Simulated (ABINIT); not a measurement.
# Aluminum: vibrational entropy S against temperature, fitted and tested on a withheld row

System: Aluminum, 1 Al in the cell, space group Fm-3m. Cell as run: a = 2.839, b = 2.839, c = 2.839 Å, angles 60.0, 60.0, 60.0°, 1 atoms. From the study “Aluminum (Fm-3m): phonons and their coupling to the electrons”.

Method: DFT PBEsol, scalar-relativistic, plane waves, PseudoDojo norm-conserving pseudopotentials (ABINIT 10.8.3). Settings shared by all rows: cutoff 16 Ha, 12×12×12 k-mesh, nonlocal form Legendre, Gaussian occupations, smearing width 0.01 Ha, 4×4×4 q-mesh, DOS mesh 19×19×19. These are harmonic frequencies at zero temperature: anharmonic shifts and linewidths and thermal expansion are left out.

Harmonic thermodynamic functions per atom, summed over the density of states scaled to three modes an atom; melting is ignored.

Results; the value marked ? is withheld:

```csv
temperature (K),vibrational entropy S (J/mol-atom/K)
0,0.00
50,1.05
100,6.21
200,17.78
300,26.55
400,33.23
500,38.56
600,42.98
700,?
800,50.03
900,52.93
1000,55.53
```

What vibrational entropy S should the row at temperature = 700 K hold? Fit a suitable law to the other rows.

**Law.** At high temperature the harmonic entropy is S = 3R [ln(T/θ₀) + 1] + b/T², with kθ₀ the geometric mean of ħω, so S − 3R ln T is a straight line in 1/T² (3R = 24.943 J/(mol K), T in K). Only rows from 300 K up are used. In symbols, S − 3R ln T = c0 + c1 (10⁴/T²), with vibrational entropy S in J/mol-atom/K.

**Fit.** Least squares on 7 rows: the means are 0.0399084 for 10⁴/T² and -116.457 for S − 3R ln T; the sums about the means are Sxx = 0.00797109 and Sxy = 0.0827238. So c1 = Sxy/Sxx = 10.378 and c0 = -116.457 − c1 × 0.0399084 = -116.871.

```csv
temperature (K),10⁴/T²,S − 3R ln T,computed,fit,computed − fit
300,0.11111,-115.7217,26.55,26.554,-0.004
400,0.0625,-116.2175,33.23,33.225,0.005
500,0.04,-116.4535,38.56,38.558,0.002
600,0.027778,-116.5812,42.98,42.978,0.002
800,0.015625,-116.7069,50.03,50.028,0.002
900,0.012346,-116.7449,52.93,52.932,-0.002
1000,0.01,-116.7729,55.53,55.536,-0.006
```

The intercept is 3R (1 − ln θ₀), so θ₀ = exp(1 − c0/3R) = 295 K, or 205 cm⁻¹.

**Prediction.** At temperature = 700 K, 10⁴/T² = 0.020408, the fit gives S − 3R ln T = -116.6592, so the law predicts 46.747 J/mol-atom/K. The computed value is 46.75 J/mol-atom/K, within one unit of its last digit of the prediction. The row lies between fitted rows, so this is an interpolation.

Wall times in the study that this comes from, which may hold more runs than are used here (ABINIT, PBEsol, Al, 1 atom, k-mesh 12×12×12, cutoff 16 Ha), on shared hosts:

| run | q-mesh | hardware | wall time |
| --- | --- | --- | --- |
| single point | – | 2 MPI ranks of AMD EPYC 7R13 (Zen 3) | 2.9 s |
| phonons by linear response | 4×4×4 | 2 MPI ranks of AMD EPYC 7R13 (Zen 3) | 3.9 min |
| phonon density of states | 4×4×4 | 1 thread of AMD EPYC 7R13 (Zen 3) | 0.8 s |

Each time is that of one step. Some steps read the files of earlier runs, which need not all be listed here.

[Host names and launcher messages were left out of these logs when they were recorded.]

[Logs are printed without paths, hosts, clocks, repeated set-up lines and the standing remarks that a program may print on its own settings, such as how far it seeks lower states.]

[Hosts, paths, dates, database ids (printed as entryN), source tags and the programs' standing remarks are cut or masked in the printed files.]
